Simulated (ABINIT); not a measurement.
An input for ABINIT 10.8.3.22 (patched build) (KF (Carobbiite)):

```
acell 3*1.0 Angstrom
rprim 
  -0.000000000000 2.671850000000 2.671850000000
  2.671850000000 -0.000000000000 2.671850000000
  2.671850000000 2.671850000000 0.000000000000
ntypat 2
znucl 19 9
natom 2
typat 1 2
xred 
  0.000000000000 0.000000000000 0.000000000000
  0.500000000000 0.500000000000 0.500000000000
pp_dirpath "pseudos"
pseudos "K.upf, F.upf"
ecut 36
ngkpt 4 4 4
nshiftk 1
shiftk 0 0 0
kptopt 1
chksymbreak 0
istwfk *1
occopt 1
irdwfk 1
optdriver 3
nband 48
ecuteps 4.5
inclvkb 2
awtr 1
symchi 1
gwcalctyp 2
nfreqre 6
freqremax 40 eV
nfreqim 4
spmeth 1
nomegasf 120
indata_prefix "in"
outdata_prefix "out"
tmpdata_prefix "tmp"
```

```sh
abinit run.abi > log
```

Estimate wall time and host memory on 1 MPI rank of Arm Neoverse V2, shared host.

It took 19 s; on shared hardware allow 9.3 s to 37 s. Peak host memory was 0.2 GiB.

[Paths, hosts, dates, memory and timing lines, banners, echoed tables and standing remarks are left out of the program output.]

[Logs are printed without paths, hosts, clocks, repeated set-up lines and the standing remarks that a program may print on its own settings, such as how far it seeks lower states.]

[Runs of the session that timed out or met a known fault of the program may be left out.]

[Hosts, paths, dates, database ids (printed as entryN), source tags and the programs' standing remarks are cut or masked in the printed files.]

[G0W0 gaps are taken among the corrected bands and points alone; a level outside them can change the order at an edge.]

[Where the unnamed code stands beside ABINIT at settings called matched, ABINIT's density can come from a denser mesh and the files from another edition; pairs whose starting gaps differed by over 0.03 eV were left out, so agreement reads better than it is.]
